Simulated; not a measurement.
# Angle-resolved view of the (100) face of ScSi2 (12-atom slab), part 3 of 3

Aim: the bands that angle-resolved photoemission would see on the (100) face of ScSi2 (12-atom slab), and the vacuum level.

DFT, PBEsol, plane-wave PAW, default files, scalar-relativistic.

So far, work function, upper face (eV): step 3 (relaxation) 4.58.

**4. Layer-resolved bands, DOS and potential (continued)**

Regions along c: top from 16.3 to 23.3 Å, middle from 9.9 to 15.8 Å.

States with weight above 0.08 nearest the zero at X of the zone, within the window kept, -8.0 to 1.6 eV (levels that the program groups as degenerate share a row):

```tsv
E (eV)	weight, total	weight, top	weight, middle
-5.67	2.00	0.41	1.12
-3.45	2.00	0.60	0.74
-2.67	2.00	0.04	1.84
-2.64	2.00	0.74	0.39
-2.02	2.00	0.91	0.08
-1.32	2.00	0.50	0.93
-0.32	2.00	0.30	1.17
-0.01	2.00	0.65	0.60
0.88	2.00	0.47	0.94
1.01	2.00	0.66	0.64
```

States with weight above 0.08 nearest the zero at Γ of the zone, within the window kept, -8.0 to 1.6 eV (levels that the program groups as degenerate share a row):

```tsv
E (eV)	weight, total	weight, top	weight, middle
-1.15	1.00	0.43	0.09
0.08	1.00	0.47	0.05
0.10	1.00	0.48	0.03
0.58	1.00	0.24	0.48
0.78	1.00	0.46	0.07
0.78	1.00	0.47	0.06
0.88	1.00	0.16	0.52
1.07	1.00	0.03	0.94
1.07	1.00	0.22	0.56
1.11	1.00	0.20	0.50
```

States with weight above 0.08 nearest the zero at Y of the zone, within the window kept, -8.0 to 1.6 eV (levels that the program groups as degenerate share a row):

```tsv
E (eV)	weight, total	weight, top	weight, middle
-0.85	1.00	0.21	0.58
-0.81	1.00	0.26	0.46
-0.74	1.00	0.13	0.72
-0.02	1.00	0.43	0.11
0.20	1.00	0.28	0.36
0.31	1.00	0.21	0.47
0.37	1.00	0.30	0.36
0.41	1.00	0.24	0.35
0.65	1.00	0.05	0.88
1.32	1.00	0.32	0.30
```

States with weight above 0.08 nearest the zero at S of the zone, within the window kept, -8.0 to 1.6 eV (levels that the program groups as degenerate share a row):

```tsv
E (eV)	weight, total	weight, top	weight, middle
-5.31	2.00	0.33	1.24
-4.29	2.00	0.07	1.75
-3.56	2.00	0.64	0.41
-3.21	2.00	0.31	1.07
-2.42	2.00	0.82	0.32
-2.28	2.00	0.89	0.18
-1.82	2.00	0.92	0.08
0.20	2.00	0.37	1.18
1.41	2.00	0.44	1.04
1.43	2.00	0.66	0.65
```

The largest force component on a free atom is 0.030 eV/Å, so the atoms are at rest for these settings too. At the Fermi level the DOS is 6.47 states/eV a cell, and on the broadened curves Sc 3d holds 40 % of the total there.

**5. A slab without images along the normal**

Cutting the Coulomb interaction along the normal removes the images by another route.

File input.yaml:

```yaml
crystal:
  lattice:
    - [3.66, 0.0, 0.0]
    - [0.0, 3.87, 0.0]
    - [0.0, 0.0, 25.6220609189]
  atoms:
    - { symbol: Si, position: [0.5, 0.5, 0.7515955527] }
    - { symbol: Sc, position: [0.0, 0.0, 0.698235351] }
    - { symbol: Si, position: [0.5, 0.5, 0.6631501256] }
    - { symbol: Si, position: [0.0, 0.5, 0.6098806644] }
    - { symbol: Sc, position: [0.5, 0.0, 0.561853982] }
    - { symbol: Si, position: [0.0, 0.5, 0.520617994] }
    - { symbol: Si, position: [0.5, 0.5, 0.479382006] }
    - { symbol: Sc, position: [0.0, 0.0, 0.438146018] }
    - { symbol: Si, position: [0.5, 0.5, 0.3901193356] }
    - { symbol: Si, position: [0.0, 0.5, 0.3368498744] }
    - { symbol: Sc, position: [0.5, 0.0, 0.301764649] }
    - { symbol: Si, position: [0.0, 0.5, 0.2484044473] }
  periodic: [true, true, false]
kpoints:
  mp_grid: { grid: [10, 10, 1] }
scf:
  occupations: { method: fermi_dirac, width: 0.05 }
  n_extra_bands: 13
hamiltonian:
  xc: pbesol
  pseudopotentials: { kind: paw }
output:
  forces: true
  write_potential: true
  volumetric_format: []
  dos:
    projected: true
    de: 0.05
    e_range: [-30, 12]
    method: { smearing: { sigma: 0.15, scheme: gaussian } }
```

Launch:

```
$ dft run input.yaml --threads 4 --pin off --max-ram 8192MiB --backend cpu --events-out ev --progress --plain --runs-dir out
```

Numbers of over 12 decimals in the logs are rounded to 6 here.

The program printed:

```text
Warning: crystal.periodic: the lattice vector that does not repeat stood 0.000° off the slab's normal, 25.622 Å along it as the deck builds it. The run solves the slab on a vector along the normal, 49.586 Å long, with every atom where it was (on the deck's vector they left 12.73 Å outside them, and the widest stretch free of ions among them is 1.37 Å). A fractional position that the run reports is one of the run's ce [...]
crystal.periodic: the lattice vector that does not repeat stood 0.000° off the slab's normal, 25.622 Å along it as the deck builds it. The run solves the slab on a vector along the normal, 49.586 Å long, with every atom where it was (on the deck's vector they left 12.73 Å outside them, and the widest stretch free of ions among them is 1.37 Å). A fractional position that the run reports is one of the run's cell, which [...]
[...]
Crystal: 12 atoms, lattice volume = 702.340 Å³
Basis set: ecut = 420 eV, 13725 PW (Γ), exchange–correlation on 50×54×720 points (8 copies of the dense FFT grid, shifted against one another)
Bands: 51, of which v1, the nominal top of the filled ones, is band 38 counted from 1 (37 counted from 0)
Symmetry: 8 space group operations
[...]
k-points: 36 of 100
[...]
SCF iter   1: F=—  HF=-13420.545885 eV  |F-HF|=—  |Δ(HF+E_count)|=         —  Δρ=2.69e-3  dr2=2.06e-1  ethr=1.77e-3  ⟨swp⟩=13.3  Hψ=12905  notcnv=0  defer=8
[...]
SCF iter   7: F=-13420.527453 eV  HF=-13420.527453 eV  |F-HF|=3.53e-8  |Δ(HF+E_count)|=   1.11e-7  Δρ=1.59e-6  dr2=2.13e-8  ethr=1.32e-10  ⟨swp⟩=30.3  Hψ=21413  notcnv=0
SCF 1 converged in 7 iterations: F = -13420.527453 eV  dr2 = 2.13e-8
[...]
WARN: The input density's exchange-correlation potential varies sharply where the density is thin. Do not read a vacuum level from v_tot or v_xc, or from such a field of the output density. On a cell that repeats whose density bears no net charge and no dipole along the vacuum's axis use v_es (v_loc + v_h of the components); under efield.dipole_correction with no amplitude use v_es + v_field, which holds any external [...]
SCF converged after 7 iterations
Free energy (F): -13420.527453 eV
[...]
Internal energy: -13420.473664 eV  (E = F + TS)
E sigma→0 (E₀):  -13420.500559 eV
Entropy (-TS):   -0.053789 eV (-4.482 meV/atom)
Fermi energy:    -4.564663 eV
[...]
--- Forces (eV/Å), atoms counted from 1 ---
  atom   1  Si     0.00000000    -0.00000000    -0.02959731
  atom   2  Sc    -0.00000000    -0.00000000     0.00327949
  atom   3  Si     0.00000000    -0.00000000     0.02836687
  atom   4  Si    -0.00000000    -0.00000000    -0.02162501
  atom   5  Sc     0.00000000    -0.00000000     0.36449122
  atom   6  Si     0.00000000     0.00000000     2.15190554
  atom   7  Si     0.00000000    -0.00000000    -2.15190554
  atom   8  Sc     0.00000000     0.00000000    -0.36449122
  atom   9  Si    -0.00000000     0.00000000     0.02162501
  atom  10  Si     0.00000000     0.00000000    -0.02836687
  atom  11  Sc    -0.00000000     0.00000000    -0.00327949
  atom  12  Si     0.00000000     0.00000000     0.02959731
  max |Σ_I F_I| component: 4.16e-17 eV/Å
--- Band table (eV; the first three rows and the last of 36) ---
  k-point 0: bands = [... 34 lower, -5.7177, -4.4825, -4.4671, -3.9820, -3.7868, -3.7830, -3.6821, -3.4986, ... 9 higher]
  k-point 1: bands = [... 34 lower, -5.5064, -4.7900, -4.7459, -4.1658, -4.0789, -4.0665, -3.7450, -3.6003, ... 9 higher]
  k-point 2: bands = [... 34 lower, -5.3141, -5.0263, -4.5957, -4.5683, -4.4412, -4.3947, -3.8899, -3.7306, ... 9 higher]
  k-point 35: bands = [... 34 lower, -6.8460, -6.8460, -6.3839, -6.3839, -4.3634, -4.3634, -3.1554, -3.1554, ... 9 higher]
  the weakly bound empty levels are not read free of the cell's end (no_gap_told)
```

The job ended after 11 s (4 threads of AMD EPYC 9B45 (Zen 5), shared host; peak memory 2 GiB).

Numbers from this step:

```
Fermi energy : -4.565 eV
```

The planar mean, electrostatic potential oscillates, so the rows of the table below give means over windows of 2 Å about each position, cut where the curve ends. Its maxima inside the range that stand out by 2 % of the span (Å: eV): 7.0: -5.18, 9.4: -4.62, 10.6: -7.22, 12.8: -8.34, 15.0: -7.22, 16.3: -4.63, 18.6: -5.18. Its minima: 6.5: -6.79, 8.1: -10.8, 10.2: -8.04, 11.3: -9.73, 14.3: -9.73, 15.4: -8.04, 17.5: -10.8, 19.1: -6.79.

From the Fermi level. Table of planar mean, electrostatic potential by z; means over each step:

```tsv
z (Å)	planar mean, electrostatic potential (eV)
0	4.56
2	4.56
4	4.43
6	-2.43
8	-8.77
10	-6.87
12	-9.15
14	-9.04
16	-6.94
18	-8.33
20	-0.543
22	4.52
24	4.56
26	4.56
28	4.56
30	4.56
32	4.56
34	4.56
36	4.56
38	4.56
40	4.56
42	4.56
44	4.56
46	4.56
48	4.56
```

Side by side:

```tsv
quantity	this run	base run	difference
work function, upper face (eV)	4.5646	4.5647	-1.0e-4
work function, lower face (eV)	4.5646	4.5647	-1.0e-4
DOS at the Fermi level (states/eV/cell)	6.466	6.4659	1.0e-4
```

The work function move by 0.00 eV at most against the base run, so this change doesn't matter for them.

**6. What came out**

```json
{"work function": "4.56 eV", "states held at the top": "0.08 eV at Γ (47 % on each face); 0.10 eV at Γ (48 % on each face); 0.78 eV at Γ (47 % on each face); 1.55 eV at Γ (47 % on each face)", "Sc 3d centre of the filled part above −10 eV, from the plotted curve, middle": "-2.51 eV"}
```

In words: The Fermi level of the (100) face of ScSi2 (12-atom slab) lies 4.56 eV below the vacuum. 6 levels of weight over 0.3 between −3.0 and 1.6 eV at the labelled points keep to the outer layers (over 36 % in the top region, under 6 % in the middle), as surface states do; of these the nearest to the zero is at 0.08 eV (Γ), an empty state that only inverse or two-photon photoemission would see. At 21.2 eV the valence spectrum has its highest listed peaks within 10.8 eV at 0.1 eV (Sc 3d), 0.8 eV (Sc 3d), 1.6 eV (Sc 3d), 2.1 eV (Sc 3d) and 2.7 eV (Sc 3d). At 1486.7 eV the valence spectrum has its highest listed peaks within 13 eV at 2.9 eV (mixed, Si 3s leading), 5.6 eV (Si 3s), 6.9 eV (Si 3s), 8.3 eV (Si 3s) and 11.1 eV (Si 3s), and the deeper Sc 3p line at 28.2 eV is higher still (without the spin–orbit splitting that a measurement shows). The shell named is the one with most of the intensity, cross sections included, not always the one with most states there. In the main run, from 1486.7 eV towards hard X-rays the Si 3s share grows by 12 points, as its cross section falls more slowly with photon energy than those of the shells it gains on. With Coulomb interaction cut along the normal, the work function stays within 0.02 eV. The slab's own atoms span 12.9 Å, so bulk bands appear as a few quantum-well levels, and states of the two faces can mix.

[Logs are printed without paths, hosts, clocks, repeated set-up lines and the standing remarks that a program may print on its own settings, such as how far it seeks lower states.]

[Hosts, paths, dates, database ids (printed as entryN), source tags and the programs' standing remarks are cut or masked in the printed files.]

[Maps of the electrostatic potential energy from the program leave out the sawtooth potential of an applied field or a dipole correction, so their vacuum need not be flat; work functions include it.]
